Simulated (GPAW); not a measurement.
## HfS2 (P-3m1): changed settings of a GW run in GPAW

A base run on HfS2 (P-3m1), then changed inputs.

Program: GPAW 26.7.0. Level of theory: PBE and many-body steps on it, plane waves. Results are calculated unless marked as measured.

## Step 1: The starting structure

It takes space group P-3m1 (No. 164, trigonal). Conventional cell: a = 3.640 Å, b = 3.640 Å, c = 6.056 Å, α = 90.00°, β = 90.00°, γ = 120.00°. Hf has 6 S at 2.54 Å nearest. Nearest to S lie 3 Hf at 2.54 Å. Farther neighbours and most contacts between anions are not listed.

Structure file:

```xyz
3
Lattice="3.6397 0.0000 0.0000 -1.8198 3.1520 0.0000 0.0000 0.0000 6.0556" Properties=species:S:1:pos:R:3 pbc="T T T"
Hf    0.0000    0.0000    0.0000
S     1.8198    1.0507    4.6262
S     0.0000    2.1014    1.4294
```

The cell and positions are those that the Materials Project relaxed with its own functionals (PBE, PBE+U or r2SCAN), kept fixed. Spin-orbit coupling is left out unless a step names it.

## Step 2: Base

This step: GPAW 26.7.0; G0W0 on PBE, plane waves, PAW.

Now the one-shot GW correction: screening in the RPA, then the self-energy of the levels asked for.

The input, run.py:

```python
import json
import numpy as np
from gpaw.mpi import world
from gpaw.response.g0w0 import G0W0

gw = G0W0('full.gpw',
    filename='gw',
    kpts=[0, 4, 23],
    bands=(10, 14),
    ecut=60,
    nbands=73,
    integrate_gamma='WS',
    ppa=True)
gw.calculate()
res = {mode: {k: v for k, v in r.items() if k != 'sigma_eskwn'}
       for mode, r in gw.all_results.items()}

if world.rank == 0:
    with open('result.json', 'w') as f:
        json.dump(res, f, default=lambda x: x.tolist())
```

Run with:

```bash
$ mpirun -n 8 gpaw python run.py
```

Numbers of over 12 decimals in the logs are rounded to 6 here.

Log:

```text
Using integrator: PointIntegrator
FrequencyGridDescriptor(from 0.000+0.000j to 0.000+27.211j eV, 2 points)
Nonperiodic BCs:  [False False False]
Using integrator: PointIntegrator
FrequencyGridDescriptor(from 0.000+0.000j to 0.000+27.211j eV, 2 points)
Nonperiodic BCs:  [False False False]
  ___  _ _ _
 |   || | | |
 | | || | | |
 |__ ||_____|
 |___|

BZ k-points: Symmetries present (total): 12

  [... matrices ...]
144 k-points: 6 x 6 x 4 Monkhorst-Pack grid + [1/12,1/12,1/8]
24 k-points in the irreducible part of the Brillouin zone
       k-points in crystal coordinates                weights
   0:     0.00000000    0.00000000    0.00000000          1/144
   1:     0.00000000    0.00000000    0.25000000          2/144
   2:     0.00000000    0.00000000    0.50000000          1/144
   3:     0.16666667    0.00000000   -0.25000000          6/144
   4:     0.16666667    0.00000000    0.00000000          6/144
   5:     0.16666667    0.00000000    0.25000000          6/144
   6:     0.16666667    0.00000000    0.50000000          6/144
   7:     0.33333333   -0.16666667    0.00000000          6/144
   8:     0.33333333   -0.16666667    0.25000000         12/144
   9:     0.33333333   -0.16666667    0.50000000          6/144
          ...
  23:     0.50000000    0.50000000    0.50000000          3/144

Distributing spins, k-points and bands (1 x 3 x 4) over 8 processes
Number of blocks: 1

Quasi particle states:
k-points (IBZ indices): [0, 4, 23]
Band range: (10, 14)
  [... matrices ...]
Computational parameters:
Plane wave cut-off: 60 eV
Number of bands: 73
Coulomb cutoff: None
Broadening: 0.1 eV

fxc modes: GW
Kernel: RPA
Using Godby-Needs plasmon-pole approximation:
  Fitting energy: i*E0, E0 = 1.000 Hartree
Summing all q:

Calculating screened Coulomb potential
No Coulomb truncation
FrequencyGridDescriptor(from 0.000+0.000j to 0.000+27.211j eV, 2 points)
Removing empty qpoint cache files...

Calculating chi0 body with:
    Ground state adapter containing:
    Number of spins: 1
    Number of kpoints: 144
    Number of irreducible kpoints: 24
    Number of completely occupied states: 12
    Number of partially occupied states: 12
    Occupied states memory: 1.77978515625 M / cpu

    Linear response parametrization:
    q_c: [1.3877787807814457e-17, 1.3877787807814457e-17, 0.0]
    Number of frequency points: 2
    Planewave cutoff: 60.0
    Number of bands: 73
    Number of planewaves: 67
    Broadening (eta): 1e-06
    comm.size: 8
    kncomm.size: 8
    blockcomm.size: 1

    Memory estimate of potentially large arrays:
        chi0_wGG: 0.136993 M / cpu
Integrating chi0 body.

Symmetries of q_c:
    Direct symmetries (Uq -> q): 12
    Indirect symmetries (TUq -> q): 0
In total 12 allowed symmetries.

  [... matrices ...]
24 groups of equivalent kpoints. 83.333333% reduction.

Integral kind: response function
Integrating chi0 head and wings.

Symmetries of q_c:
    Direct symmetries (Uq -> q): 12
    Indirect symmetries (TUq -> q): 0
In total 12 allowed symmetries.

  [... matrices ...]
24 groups of equivalent kpoints. 83.333333% reduction.

Integral kind: response function wings

Calculating chi0 body with:
    Ground state adapter containing:
    Number of spins: 1
    Number of kpoints: 144
    Number of irreducible kpoints: 24
    Number of completely occupied states: 12
    Number of partially occupied states: 12
[... the further q-points ...]

Results:
f:      Occupation numbers
eps:     KS-eigenvalues [eV]
vxc:     KS vxc [eV]
exx:     Exact exchange [eV]
sigma:   Self-energies [eV]
dsigma:  Self-energy derivatives
Z:       Renormalization factors
qp:      QP-energies [eV]

k-point 0 (0): (0.000, 0.000, 0.000)                GW
band       f     eps     vxc     exx   sigma  dsigma       Z      qp
                                                                   GW
  10   1.000   4.780 -16.050 -18.254   2.050  -0.269   0.788   4.659
  11   1.000   4.780 -16.050 -18.254   2.050  -0.269   0.788   4.659
  12   0.000   6.835 -15.916 -10.809  -3.952  -0.245   0.804   7.763
  13   0.000   6.835 -15.916 -10.808  -3.952  -0.245   0.804   7.763

k-point 1 (4): (0.167, 0.000, 0.000)                GW
band       f     eps     vxc     exx   sigma  dsigma       Z      qp
                                                                   GW
  10   1.000   4.179 -15.648 -17.877   2.014  -0.269   0.788   4.009
  11   1.000   4.773 -15.726 -18.126   2.207  -0.275   0.784   4.623
[...]
k-point 2 (23): (0.500, 0.500, 0.500)                GW
band       f     eps     vxc     exx   sigma  dsigma       Z      qp
                                                                   GW
[...]
11   1.000   3.915 -15.348 -18.154   2.460  -0.280   0.781   3.644
  12   0.000   6.005 -14.413 -10.078  -3.427  -0.243   0.805   6.736
  13   0.000   8.851 -18.103 -11.822  -4.811  -0.263   0.792  10.014
```

Wall time 50 s (8 MPI ranks of Arm Neoverse V2, shared host); peak memory 2.2 GiB.

Numbers from this step:

| Quantity | Value |
| --- | --- |
| G0W0 gap on the points computed | 2.077 eV |
| least direct G0W0 gap on the computed points | 2.991 eV |
| Z at the valence top | 0.7879 |
| Z at the conduction bottom | 0.8046 |
| starting gap on the mesh | 1.225 eV |
| k of the valence top | 0, 0, 0 |
| k of the conduction bottom | 0.5, 0.5, 0.5 |

The gap on the mesh goes from 1.23 eV to 2.08 eV, a correction of +0.85 eV.

## Step 3: No empty band in the sums

Changes to run.py since step 2:

```diff
@@ -9,4 +9,4 @@
     bands=(10, 14),
-    ecut=60,
-    nbands=73,
+    ecut=80,
+    nbands=12,
     integrate_gamma='WS',
```

Run with:

```bash
$ mpirun -n 8 gpaw python run.py
```

Log:

```text
Using integrator: PointIntegrator
FrequencyGridDescriptor(from 0.000+0.000j to 0.000+27.211j eV, 2 points)
Nonperiodic BCs:  [False False False]
Using integrator: PointIntegrator
FrequencyGridDescriptor(from 0.000+0.000j to 0.000+27.211j eV, 2 points)
Nonperiodic BCs:  [False False False]
  ___  _ _ _
 |   || | | |
 | | || | | |
 |__ ||_____|
 |___|

BZ k-points: Symmetries present (total): 12

  [... matrices ...]
144 k-points: 6 x 6 x 4 Monkhorst-Pack grid + [1/12,1/12,1/8]
24 k-points in the irreducible part of the Brillouin zone
       k-points in crystal coordinates                weights
   0:     0.00000000    0.00000000    0.00000000          1/144
   1:     0.00000000    0.00000000    0.25000000          2/144
   2:     0.00000000    0.00000000    0.50000000          1/144
[...]
9:     0.33333333   -0.16666667    0.50000000          6/144
          ...
  23:     0.50000000    0.50000000    0.50000000          3/144

Distributing spins, k-points and bands (1 x 3 x 4) over 8 processes
Number of blocks: 1

Quasi particle states:
k-points (IBZ indices): [0, 4, 23]
Band range: (10, 14)
  [... matrices ...]
Computational parameters:
Plane wave cut-off: 80 eV
Number of bands: 12
Coulomb cutoff: None
Broadening: 0.1 eV

fxc modes: GW
Kernel: RPA
Using Godby-Needs plasmon-pole approximation:
  Fitting energy: i*E0, E0 = 1.000 Hartree
Summing all q:

Calculating screened Coulomb potential
No Coulomb truncation
FrequencyGridDescriptor(from 0.000+0.000j to 0.000+27.211j eV, 2 points)
Removing empty qpoint cache files...

Calculating chi0 body with:
    Ground state adapter containing:
    Number of spins: 1
    Number of kpoints: 144
    Number of irreducible kpoints: 24
    Number of completely occupied states: 12
[...]
comm.size: 8
    kncomm.size: 8
    blockcomm.size: 1

    Memory estimate of potentially large arrays:
        chi0_wGG: 0.376007 M / cpu
Integrating chi0 body.

Symmetries of q_c:
    Direct symmetries (Uq -> q): 12
    Indirect symmetries (TUq -> q): 0
In total 12 allowed symmetries.

  [... matrices ...]
24 groups of equivalent kpoints. 83.333333% reduction.

Integral kind: response function
Integrating chi0 head and wings.

Symmetries of q_c:
    Direct symmetries (Uq -> q): 12
    Indirect symmetries (TUq -> q): 0
In total 12 allowed symmetries.

  [... matrices ...]
24 groups of equivalent kpoints. 83.333333% reduction.

Integral kind: response function wings

Calculating chi0 body with:
    Ground state adapter containing:
    Number of spins: 1
    Number of kpoints: 144
    Number of irreducible kpoints: 24
    Number of completely occupied states: 12
    Number of partially occupied states: 12
[... the further q-points ...]

Results:
f:      Occupation numbers
eps:     KS-eigenvalues [eV]
vxc:     KS vxc [eV]
exx:     Exact exchange [eV]
sigma:   Self-energies [eV]
dsigma:  Self-energy derivatives
Z:       Renormalization factors
qp:      QP-energies [eV]

k-point 0 (0): (0.000, 0.000, 0.000)                GW
band       f     eps     vxc     exx   sigma  dsigma       Z      qp
                                                                   GW
  10   1.000   4.780 -16.050 -18.254     nan     nan     nan     nan
  11   1.000   4.780 -16.050 -18.254     nan     nan     nan     nan
  12   0.000   6.835 -15.916 -10.809     nan     nan     nan     nan
[...]
k-point 1 (4): (0.167, 0.000, 0.000)                GW
band       f     eps     vxc     exx   sigma  dsigma       Z      qp
                                                                   GW
[...]
k-point 2 (23): (0.500, 0.500, 0.500)                GW
band       f     eps     vxc     exx   sigma  dsigma       Z      qp
                                                                   GW
[...]
12   0.000   6.005 -14.413 -10.078     nan     nan     nan     nan
  13   0.000   8.851 -18.103 -11.822     nan     nan     nan     nan
```

Wall time 19 s (8 MPI ranks); peak memory 2.5 GiB.

The run ended normally, though the input holds a fault or crude settings.

The fault put into this input: no empty band in the sums.

## Step 4: The runs together

Times are wall times on 8 MPI ranks of Arm Neoverse V2, shared host, good to a factor of about two.

```csv
run,mesh,bands,screening cutoff (eV),DFT gap (eV),gap on the mesh (eV),direct (eV),time
base,6×6×4,73,60,1.225,2.077,2.991,50 s
```

## Step 5: What came out

```yaml
base: 2.077 eV
known_limits: not at the basis limit; no spin-orbit coupling
```

In words: Bands and cutoff are finite, so the gap is not at the basis limit. The miss can reach some tenths of an eV and take either sign; the mesh is an error of its own. These stock PAW sets were not made for GW; the filled d or f shell of Hf lies in the frozen core, which bears on start and correction. In the G0W0 run levels were corrected at 3 k points alone, so a gap called «on the mesh» is the least over those, and an edge elsewhere would be missed. The many-body steps are scalar-relativistic: spin-orbit coupling is not in them.

[Paths, hosts, dates, memory and timing lines, banners, echoed tables and standing remarks are left out of the program output.]

[Logs are printed without paths, hosts, clocks, repeated set-up lines and the standing remarks that a program may print on its own settings, such as how far it seeks lower states.]

[Runs of the session that timed out or met a known fault of the program may be left out.]

[Hosts, paths, dates, database ids (printed as entryN), source tags and the programs' standing remarks are cut or masked in the printed files.]
